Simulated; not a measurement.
# Ga_i (4-fold void) (0) in a 54-atom cell of GaP (F-43m)

Wanted: the geometry of Ga_i (4-fold void) at charge 0 in GaP (F-43m), and the states that it brings. We take a cell of 54 host atoms with 1 Ga put in.

Method: plane-wave PAW DFT, r2SCAN and HSE06; relaxation and single points of a defect supercell.

**1. Set-up**

The cell holds 55 atoms: 28 Ga and 27 P. Cell: a = 11.565 Å, b = 11.565 Å, c = 11.565 Å, α = 60.0°, β = 60.0°, γ = 60.0°. It derives from GaP (space group F-43m). Nearest the centre at fractional (0.750, 0.083, 0.750): Ga55 at 0.00 Å, Ga41 at 2.36 Å, Ga47 at 2.36 Å, Ga5 at 2.36 Å, Ga37 at 2.36 Å, P52 at 2.73 Å, P36 at 2.73 Å, P24 at 2.73 Å.

Coordinates:

```xyz
55
Lattice="0.0000 8.1774 8.1774 8.1774 0.0000 8.1774 8.1774 8.1774 0.0000" Properties=species:S:1:pos:R:3 pbc="T T T"
Ga    0.0000    0.0000    0.0000
P     4.0887    4.0887    4.0887
Ga    2.7258    2.7258    0.0000
P     6.8145    6.8145    4.0887
Ga    5.4517    5.4517    0.0000
P     9.5404    9.5404    4.0887
Ga    2.7258    0.0000    2.7258
P     6.8145    4.0887    6.8145
Ga    5.4516    2.7258    2.7258
P     9.5403    6.8145    6.8145
Ga    8.1774    5.4517    2.7258
P    12.2662    9.5404    6.8145
Ga    5.4517    0.0000    5.4517
P     9.5404    4.0887    9.5404
Ga    8.1774    2.7258    5.4517
P    12.2662    6.8145    9.5404
Ga   10.9033    5.4517    5.4517
P    14.9920    9.5404    9.5404
Ga    0.0000    2.7258    2.7258
P     4.0887    6.8145    6.8145
Ga    2.7258    5.4516    2.7258
P     6.8145    9.5403    6.8145
Ga    5.4517    8.1774    2.7258
P     9.5404   12.2662    6.8145
Ga    2.7258    2.7258    5.4516
P     6.8145    6.8145    9.5403
Ga    5.4516    5.4516    5.4516
P     9.5403    9.5403    9.5403
Ga    8.1774    8.1774    5.4516
P    12.2662   12.2662    9.5403
Ga    5.4517    2.7258    8.1774
P     9.5404    6.8145   12.2662
Ga    8.1774    5.4516    8.1774
P    12.2662    9.5403   12.2662
Ga   10.9033    8.1774    8.1774
P    14.9920   12.2662   12.2662
Ga    0.0000    5.4517    5.4517
P     4.0887    9.5404    9.5404
Ga    2.7258    8.1774    5.4517
P     6.8145   12.2662    9.5404
Ga    5.4517   10.9033    5.4517
P     9.5404   14.9920    9.5404
Ga    2.7258    5.4517    8.1774
P     6.8145    9.5404   12.2662
Ga    5.4516    8.1774    8.1774
P     9.5403   12.2662   12.2662
Ga    8.1774   10.9033    8.1774
P    12.2662   14.9920   12.2662
Ga    5.4517    5.4517   10.9033
P     9.5404    9.5404   14.9920
Ga    8.1774    8.1774   10.9033
P    12.2662   12.2662   14.9920
Ga   10.9033   10.9033   10.9033
P    14.9920   14.9920   14.9920
Ga    6.8145   12.2662    6.8145
```

Screening for the image-charge correction: ε∞ = 10.68, ε0 = 12.72, computed on the host (DFPT, PBEsol).

The cell's shortest repeat is 11.6 Å.

The run is spin-polarised, with the moment locked to 1 μB.

**2. Geometry, r2SCAN**

Each atom starts 0.05 Å or so off its site in a random direction: a symmetric start keeps its symmetry, and would miss off-centre moves and Jahn–Teller distortions. Forces are taken on a 2×2×2 shifted mesh. The electron count is odd, so at least one spin is unpaired; this run locks the moment at 1 μB.

q0_M1.relax/input.yaml reads:

```yaml
crystal:
  lattice:
    - [0.0, 2.7258125, 2.7258125]
    - [2.7258125, 0.0, 2.7258125]
    - [2.7258125, 2.7258125, 0.0]
  atoms:
    - { symbol: Ga, position: [0.0, 0.0, 0.0] }
    - { symbol: P, position: [0.75, 0.75, 0.75] }
  supercell: [3, 3, 3]
  defects: [{ interstitial: { symbol: Ga, position: [0.75, 0.083333, 0.75] } }]
basis:
  ecutwfc: 500
  xc_grid: 2
hamiltonian:
  xc: r2scan
  pseudopotentials: { kind: paw, paw: { folder: soft_1 } }
kpoints:
  mp_grid: { grid: [2, 2, 2], shift: [0.5, 0.5, 0.5] }
magnetization:
  spin_polarized: true
  initial_magnetization: 1
  spin_locking: { lock_magnetization: hard }
scf:
  occupations: { method: fixed }
  max_iter: 80
output:
  forces: true
  charged_corrections:
    epsilon: 10.68
    static_epsilon: 12.72
    defect_position: [0.75, 0.083333, 0.75]
relax:
  f_tol: 0.02
  max_steps: 60
  random_displacement: { amplitude: 0.05, seed: 8983 }
checkpoint:
  write: "../q0_M1.relax.run"
  compress: false
  write_wavefunctions: true
  write_every: 100000
```

Command:

```bash
> dft run input.yaml --threads 32 --pin off --max-ram 84787MiB --backend cuda --events-out ev --progress --plain --runs-dir out --max-vram 78GiB
```

Numbers of over 12 decimals in the logs are rounded to 6 here.

Output:

```text
[... repeated set-up lines and file paths are left out, and long positions are rounded to six places ...]
Warning: This run holds its total moment fixed (magnetization.spin_locking.lock_magnetization: hard) and mixes its density by anderson or broyden (scf.mixing.algorithm, typed or taken by auto). [...]
Engine: dft, aarch64-unknown-linux-gnu
Pseudopotentials: kind: paw
Pseudopotential: Ga, paw, valence charge 13, recommended cutoff 500 eV (meta_gga), soft_1/Ga.paw
Pseudopotential: P, paw, valence charge 5, recommended cutoff 500 eV (meta_gga), soft_1/P.paw
Functional definition: r2SCAN
  parameter k0 = 0.174
  parameter k1 = 0.065
  parameter a1 = 4.9479
  exchange = r2scan_x(k0 = k0, k1 = k1, a1 = a1)
  correlation = r2scan_c
[...]
Crystal: 55 atoms, lattice volume = 1093.658 Å³
Basis set: ecut = 500 eV, 27725 PW (Γ), exchange–correlation on 180×180×180 points (8 copies of the dense FFT grid, shifted against one another)
Bands: 305, of which v1, the nominal top of the filled ones, is band 250 counted from 1 (249 counted from 0)
Symmetry: 1 space group operations
k-points: 4 of 8 (time reversal used)
Non-local potential: Ga, projectors of the file, l = 0: 2, l = 1: 2, l = 2: 3, l = 3: 1
Non-local potential: P, projectors of the file, l = 0: 2, l = 1: 2, l = 2: 1
PAW form: soft (Blöchl's): semilocal exchange-correlation on the pseudo side does not see the compensation charge
PAW frozen core: Ga, regenerated for the run's functional (the file was generated under x = pbe(κ = 0.804, μ = 0.219515), c = pbe(β = 0.066725))
PAW frozen core: P, regenerated for the run's functional (the file was generated under x = pbe(κ = 0.804, μ = 0.219515), c = pbe(β = 0.066725))
PAW one-centre angular grid: Ga, 590 points (default); XC on 160 Gauss nodes
PAW one-centre angular grid: P, 302 points (default); XC on 160 Gauss nodes
Initial density: superposition of atomic densities (chi_scale 0.1, normalization cell)
Starting moments: Σ|m| = 1 μB on 55 of 55 sites
Initial wavefunctions: pseudopotential atomic-orbital guess
[...]
Functional: x = r2scan, c = r2scan; τ floored in thin density (d = 2e-4 eV/Å³)
SCF iter   1: F=—  HF=-126647.780746 eV  |Δ(HF+E_count)|=         —  Δρ=2.47e-2 (↑2.36e-2 ↓2.47e-2)  dr2=2.23e1  dr2_τ=1.36e-1  dr2_m=2.37e-2  M=1.000 μB ∫|m|=1.015 μB  Hψ=8520
preconditioner: auto → Resta (q_TF=auto, 2.394 Å⁻¹)  ε∞=4.1  [insulator: Δε(μ)=0.041 eV  Ē_g=14.278 eV  n_scr=258 (ndim 8)  ℏωp=25.1 eV  f_vac=0.000  ε∞_Penn≈4.1]
spin=Collinear: Resta preconditioning applied to the charge; magnetization (m = ρ↑ − ρ↓) channel mixes plain (no charge-response kernel on spin).
SCF iter   2: F=—  HF=-126646.844686 eV  |Δ(HF+E_count)|=   9.36e-1  Δρ=1.86e-2 (↑1.86e-2 ↓1.84e-2)  dr2=1.13e1  dr2_τ=1.50e-2  dr2_m=8.19e-4  M=1.000 μB ∫|m|=1.062 μB  Hψ=2705  κ⁻¹=1.0e0(r=1)
[...]
SCF iter  11: F=-126647.268141 eV  HF=-126647.268131 eV  |Δ(HF+E_count)|=   1.26e-5  Δρ=1.44e-5 (↑1.29e-5 ↓1.44e-5)  dr2=4.21e-6  dr2_τ=4.33e-8  dr2_m=4.46e-8  M=1.000 μB ∫|m|=1.056 μB  Hψ=7125
SCF 1 converged in 11 iterations: F = -126647.268141 eV  dr2 = 4.21e-6
  greatest PAW one-centre occupation: 0.994 electrons in one spin orbital (limit 2), on the Ga atom at site 54 (counted from 0), in its partial waves of l = 2
relax step   1: F+E_penalty+E_count = -126647.26814147 eV  Δ(F+E_penalty+E_count) = +0.000e0 eV  max|allowed force component| = 1.897e0 eV/Å  Δτ_max = 0.0000 Å  (11 SCF iters, dr2 threshold 1.00e-5 eV, accepted)
[... the SCF cycles and remarks between the steps are left out from here to the last step ...]
relax step   2: F+E_penalty+E_count = -126648.72141804 eV  Δ(F+E_penalty+E_count) = -1.453e0 eV  max|allowed force component| = 8.709e-1 eV/Å  Δτ_max = 0.1213 Å  (8 SCF iters, dr2 threshold 1.00e-4 eV, accepted)
relax step   3: F+E_penalty+E_count = -126648.95745437 eV  Δ(F+E_penalty+E_count) = -2.360e-1 eV  max|allowed force component| = 1.009e-1 eV/Å  Δτ_max = 0.0903 Å  (8 SCF iters, dr2 threshold 4.74e-5 eV, accepted)
relax step   4: F+E_penalty+E_count = -126648.95818049 eV  Δ(F+E_penalty+E_count) = -7.261e-4 eV  max|allowed force component| = 9.711e-2 eV/Å  Δτ_max = 0.0533 Å  (8 SCF iters, dr2 threshold 6.36e-7 eV, accepted)
relax step   5: F+E_penalty+E_count = -126648.96030934 eV  Δ(F+E_penalty+E_count) = -2.129e-3 eV  max|allowed force component| = 7.656e-3 eV/Å  Δτ_max = 0.0247 Å  (8 SCF iters, dr2 threshold 5.89e-7 eV, accepted)
[...]
SCF 6 converged in 2 iterations: F = -126648.960309 eV  dr2 = 2.20e-8
relax step   6: F+E_penalty+E_count = -126648.96030934 eV  Δ(F+E_penalty+E_count) = -6.432e-9 eV  max|allowed force component| = 7.674e-3 eV/Å  Δτ_max = 0.0000 Å  (2 SCF iters, accepted)
[...]
NSCF: frozen V_eff on 4 k-points
the band table was solved once a step of the walk had ended and its energy, with any forces and stress, was formed, with the checks that follow a solve (11823 applications of the Hamiltonian). They found nothing against the state; [...]
[...]
iter 1 solved again at ethr=4.46e-12 eV; its pass at ethr=3.10e-3 eV (dr2=2.22e-8 eV) is discarded
SCF iter   1: F=—  HF=-126648.960309 eV  |Δ(HF+E_count)|=         —  Δρ=7.45e-7 (↑7.45e-7 ↓7.44e-7)  dr2=2.20e-8  dr2_τ=7.81e-11  dr2_m=5.20e-12  M=1.000 μB ∫|m|=1.046 μB  Hψ=8772
[...]
SCF iter   2: F=-126648.960309 eV  HF=-126648.960309 eV  |Δ(HF+E_count)|=   1.67e-8  Δρ=5.89e-7 (↑5.89e-7 ↓5.87e-7)  dr2=1.38e-8  dr2_τ=4.67e-11  dr2_m=5.30e-13  M=1.000 μB ∫|m|=1.046 μB  Hψ=4472
SCF 7 converged in 2 iterations: F = -126648.960309 eV  dr2 = 1.38e-8
[...]
NSCF: frozen V_eff on 4 k-points
the band table was solved once a step of the walk had ended and its energy, with any forces and stress, was formed, with the checks that follow a solve (8687 applications of the Hamiltonian). They found nothing against the state; [...]
SCF converged after 2 iterations
Stability not checked: this state was not tested for a lower state beside it, because the mixer in use, unlike msr1, does not test its closes by its own steps (another_mixer; see scf.mixing.algorithm and scf.lower_state_search)
Magnetization: 1.0000 μB (250.0000 up, 249.0000 down)
Absolute magnetization: 1.0292 μB (∫|ρ↑−ρ↓|, with the PAW one-centre terms)
Spin contamination: 0.0005 ħ² per cell (⟨S²⟩ above its minimum at these occupations)
Per-site moments (μB) at R_I (Å): [(0.00449427, 0.969567), (0.0038269, 0.968562), (0.007246, 0.969506), [... 6 left out ...]
Free energy (F): -126648.960309 eV
Harris-Foulkes:  -126648.960309 eV  (|F-HF|=1.97e-8)
Internal energy: -126648.960309 eV  (E = F + TS)
E sigma→0 (E₀):  -126648.960309 eV
Fermi energy:    9.063606 (↑ 9.125565, ↓ 7.541266) eV
--- Per-component energies (eV) ---
  E_band       = -1798.033619
  E_kinetic    = 4983.251158
  E_local      = -46952.306894  (includes V_loc(G=0)·N_el)
  E_nonlocal   = -1694.537807
  E_hartree    = 28555.633228
  E_xc         = -3458.278093
  E_vxc        = -3391.531650  (∫ρ·V_xc dr)
  E_paw        = -71463.099458  (= ΣΔE_a)
  E_vpaw       = -12017.316140  (= ΣTr[D̂ρ^β])
  E_aug_tail   = 0.000879  (compensation charges beyond the density's cutoff)
  E_vtau       = 163.140449  (kinetic-family band-sum trace: ∫τ·v_τ [+ j·A + Jᵃ·Aᵃ] dr)
  E_ewald      = -36598.884753
  E_core_change = -20.738570  (= ΣΔE_core)
  E_smearing   = -0.000000  (= −TS)
  E_closure    = -0.000000  (closes the sum)
  Σ components = -126648.960309   (vs F -126648.960309, Δ=0.00e0)
--- Forces (eV/Å), atoms counted from 1 ---
  atom   1  Ga     0.00064707    -0.00011786     0.00016541
  atom   2  P      0.00012780    -0.00122486    -0.00177635
  [... 2 atoms left out ...]
  atom   5  Ga    -0.00297799    -0.00111962     0.00769729
  [... 1 atom left out ...]
  [... 49 more lines of this table ...]
  max |Σ_I F_I| component: 6.28e-4 eV/Å
--- Band table (eV; the first three rows and the last of 8) ---
  k-point 0 ↑: bands = ["-8.2157", "-8.2150", "-8.2011", "-8.1664", "-8.1572", "-8.1571", "-8.0858", "-8.0712", "-8.0711", "-8.0154", [... rest cut ...]
  k-point 1 ↑: bands = ["-8.2159", "-8.2145", "-8.2018", "-8.1675", "-8.1571", "-8.1565", "-8.0849", "-8.0708", "-8.0703", "-8.0171", [... rest cut ...]
--- Relaxed structure (6 steps of the walk, 6 accepted, 0 SCFs on fresh bases) ---
  F+E_penalty+E_count = -126648.96030934 eV   max|allowed force component| = 7.674e-3 eV/Å
  atoms:
    - { symbol: Ga, position: [0.001237, -0.000479, 0.001558] }
    - { symbol: P, position: [0.250173, 0.249233, 0.250529] }
    [... 2 atoms left out ...]
    - { symbol: Ga, position: [0.017604, -0.006749, 0.661728] }
    [... 1 atom left out ...]
  [... 49 more lines of this table ...]
```

Wall time 17 s (1 × NVIDIA GB200 with 32 threads of Arm Neoverse V2, shared host); peak memory 5 GiB.

The steps of the relaxation:

| step | energy less that of the first step (eV) | largest force component (eV/Å) |
| --- | --- | --- |
| 1 | 0.0000 | 1.8968 |
| 2 | -1.4533 | 0.8709 |
| 3 | -1.6893 | 0.1009 |
| 4 | -1.6900 | 0.0971 |
| 5 | -1.6922 | 0.0077 |
| 6 | -1.6922 | 0.0077 |

The atoms that moved most (Å, from the sites as typed, ahead of the random displacement, the mean shift of all atoms taken out):

```csv
atom,dx,dy,dz,length
Ga41,-0.107,-0.107,-0.107,0.185
Ga47,0.099,-0.093,0.098,0.167
Ga37,0.097,0.098,-0.091,0.165
Ga5,-0.091,0.098,0.096,0.165
P34,-0.065,-0.065,-0.065,0.113
P28,0.054,-0.055,0.054,0.094
P32,0.053,0.053,-0.054,0.092
P16,-0.054,0.052,0.053,0.092
```

The largest force component ends at 0.0077 eV/Å, within the tolerance of 0.02 eV/Å. The energy fell by 1.69 eV, counted from the randomly displaced start.

Neighbours of Ga55 at the end:

```csv
atom,distance (Å)
Ga41,2.502
Ga5,2.541
Ga47,2.541
Ga37,2.542
P22,2.746
P52,2.748
P36,2.748
P40,2.787
P24,2.788
P54,2.790
```

**3. Single point on the relaxed structure**

This run also reports how far each state near the gap is spread, and the spin density at the nuclei.

q0_M1.semi/input.yaml reads:

```yaml
crystal:
  checkpoint: "../q0_M1.relax.run"
  host: checkpoint
basis:
  ecutwfc: 500
  xc_grid: 2
hamiltonian:
  xc: r2scan
  pseudopotentials: { kind: paw, paw: { folder: soft_1 } }
kpoints:
  mp_grid: { grid: [2, 2, 2], shift: [0.5, 0.5, 0.5] }
magnetization:
  spin_polarized: true
  initial_magnetization: 1
  spin_locking: { lock_magnetization: hard }
scf:
  occupations: { method: fixed }
  max_iter: 80
output:
  forces: true
  charged_corrections:
    epsilon: 10.68
    static_epsilon: 12.72
    defect_position: [0.75, 0.083333, 0.75]
  eigenvalues: true
  eigenstates: { localisation: true }
  efg: {}
checkpoint:
  read: "../q0_M1.relax.run"
  write: "../q0_M1.semi.run"
  compress: false
  write_wavefunctions: false
  write_every: 100000
```

Output:

```text
[...]
crystal.checkpoint: the structure is that of <dir>, a `relax` run, at its step 6: its result, under r2scan at a charge of 0 e; 55 atoms read, 0 with a starting moment; crystal.structure_sha256 for this input is
[...]
device memory: the entry about to start is reckoned to put 25.2 GiB on a device that reports 182.5 GiB free (of which the cap on the GPU budget leaves the run 78.0 GiB)
GPU FFT provider: cuFFT
GPU libraries: cuBLAS 13.8.1, cuFFT 12.4.0, cuSOLVER 12.3.2
GPU matrix products: emulated (plane waves: as basis.precision tells), large ones in fixed point in workspaces of 1.00 GiB
Crystal: 55 atoms, lattice volume = 1093.658 Å³
Basis set: ecut = 500 eV, 27725 PW (Γ), exchange–correlation on 180×180×180 points (8 copies of the dense FFT grid, shifted against one another)
Bands: 305, of which v1, the nominal top of the filled ones, is band 250 counted from 1 (249 counted from 0)
Symmetry: 1 space group operations
[...]
k-points: 4 of 8 (time reversal used)
[...]
Stability of the state it starts from, as read at its close in the collinear treatment: not read, because the mixer in use, unlike msr1, does not test its closes by its own steps (another_mixer); its run was given moments
Starting moments: Σ|m| = 1 μB on 55 of 55 sites; this step starts from the density that it was given
[...]
GPU buffer pool allocated for 729000 grid points (all kernels)
GPU transforms: local potential and band sums: pruned to the plane-wave sphere, on 90×90×90
[...]
SCF iter   1: F=—  HF=-126648.960309 eV  |Δ(HF+E_count)|=         —  Δρ=5.89e-7 (↑5.89e-7 ↓5.87e-7)  dr2=1.38e-8  dr2_τ=4.68e-11  dr2_m=5.67e-13  M=1.000 μB ∫|m|=1.046 μB  Hψ=6022
[...]
SCF iter   2: F=-126648.960309 eV  HF=-126648.960309 eV  |Δ(HF+E_count)|=   9.42e-9  Δρ=4.69e-7 (↑4.69e-7 ↓4.68e-7)  dr2=8.80e-9  dr2_τ=2.85e-11  dr2_m=1.08e-13  M=1.000 μB ∫|m|=1.046 μB  Hψ=4468
SCF 1 converged in 2 iterations: F = -126648.960309 eV  dr2 = 8.80e-9
[...]
this state was not tested for a lower state beside it, because the mixer in use, unlike msr1, does not test its closes by its own steps (another_mixer; see scf.mixing.algorithm and scf.lower_state_search)
SCF converged after 2 iterations
Magnetization: 1.0000 μB (250.0000 up, 249.0000 down)
Absolute magnetization: 1.0292 μB (∫|ρ↑−ρ↓|, with the PAW one-centre terms)
[...]
Per-site moments (μB) at R_I (Å): [(0.00449428, 0.969567), (0.0038269, 0.968562), (0.00724599, 0.969506), [... 6 left out ...]
Free energy (F): -126648.960309 eV
[...]
Internal energy: -126648.960309 eV  (E = F + TS)
E sigma→0 (E₀):  -126648.960309 eV
Fermi energy:    9.063606 (↑ 9.125565, ↓ 7.541266) eV
[...]
--- Forces (eV/Å), atoms counted from 1 ---
  atom   1  Ga     0.00064980    -0.00011296     0.00016147
  atom   2  P      0.00012914    -0.00122514    -0.00177688
  [... 2 atoms left out ...]
  atom   5  Ga    -0.00298146    -0.00110961     0.00770655
  [... 1 atom left out ...]
  [... 49 more lines of this table ...]
  max |Σ_I F_I| component: 6.10e-4 eV/Å
--- PAW observables at the nuclei: V_zz in 10²¹ V/m², potentials from the cell's mean, atoms counted from 1 ---
  [...]
--- Band table (eV; the first three rows and the last of 8) ---
[...]
```

Wall time 6.9 s (1 × NVIDIA GB200 with 32 threads); peak memory 3.2 GiB.

States next to the filling edge at the first k-point, on the run's own zero (eigenstates.tsv). The participation number counts the atoms that a state is spread over, of 55; bands count from 0.

| spin | band | energy (eV) | occupation | participation | largest share on | share |
| --- | --- | --- | --- | --- | --- | --- |
| down | 243 | 6.156 | 1.00 | 46.5 | P8 | 0.04 |
| down | 244 | 6.360 | 1.00 | 45.5 | P10 | 0.03 |
| down | 245 | 6.361 | 1.00 | 45.5 | P26 | 0.03 |
| down | 246 | 6.929 | 1.00 | 42.8 | P8 | 0.03 |
| down | 247 | 6.929 | 1.00 | 42.8 | P8 | 0.03 |
| down | 248 | 7.142 | 1.00 | 12.5 | Ga55 | 0.25 |
| down | 249 | 9.002 | 0.00 | 37.8 | Ga55 | 0.06 |
| down | 250 | 9.168 | 0.00 | 52.0 | P40 | 0.03 |
| down | 251 | 9.168 | 0.00 | 52.0 | Ga37 | 0.03 |
| down | 252 | 9.277 | 0.00 | 49.6 | Ga41 | 0.04 |
| down | 253 | 9.360 | 0.00 | 45.5 | P8 | 0.04 |
| up | 244 | 6.352 | 1.00 | 45.5 | P10 | 0.03 |
| up | 245 | 6.352 | 1.00 | 45.5 | P26 | 0.03 |
| up | 246 | 6.920 | 1.00 | 42.8 | P8 | 0.03 |
| up | 247 | 6.920 | 1.00 | 42.8 | P8 | 0.03 |
| up | 248 | 7.101 | 1.00 | 12.7 | Ga55 | 0.24 |
| up | 249 | 8.917 | 1.00 | 34.3 | Ga55 | 0.07 |
| up | 250 | 9.137 | 0.00 | 52.1 | Ga5 | 0.03 |
| up | 251 | 9.138 | 0.00 | 52.1 | Ga37 | 0.03 |
| up | 252 | 9.230 | 0.00 | 47.0 | Ga41 | 0.04 |
| up | 253 | 9.316 | 0.00 | 44.4 | P8 | 0.04 |
| up | 254 | 9.378 | 0.00 | 35.3 | Ga5 | 0.06 |

The largest moments in the atoms' spheres: Ga55 0.02, Ga41 0.02, P22 0.01, P52 0.01, P36 0.01, P40 0.01 μB.

(Part 1 of 2 ends here.)

[Logs are printed without paths, hosts, clocks, repeated set-up lines and the standing remarks that a program may print on its own settings, such as how far it seeks lower states.]

[Hosts, paths, dates, database ids (printed as entryN), source tags and the programs' standing remarks are cut or masked in the printed files.]

[A defect's name tells the site on which it was built; relaxed atoms can leave that site.]

[For some hosts the program warned that the k-mesh of the response run may be too coarse for force constants and the static dielectric constant; such warnings are not shown here.]
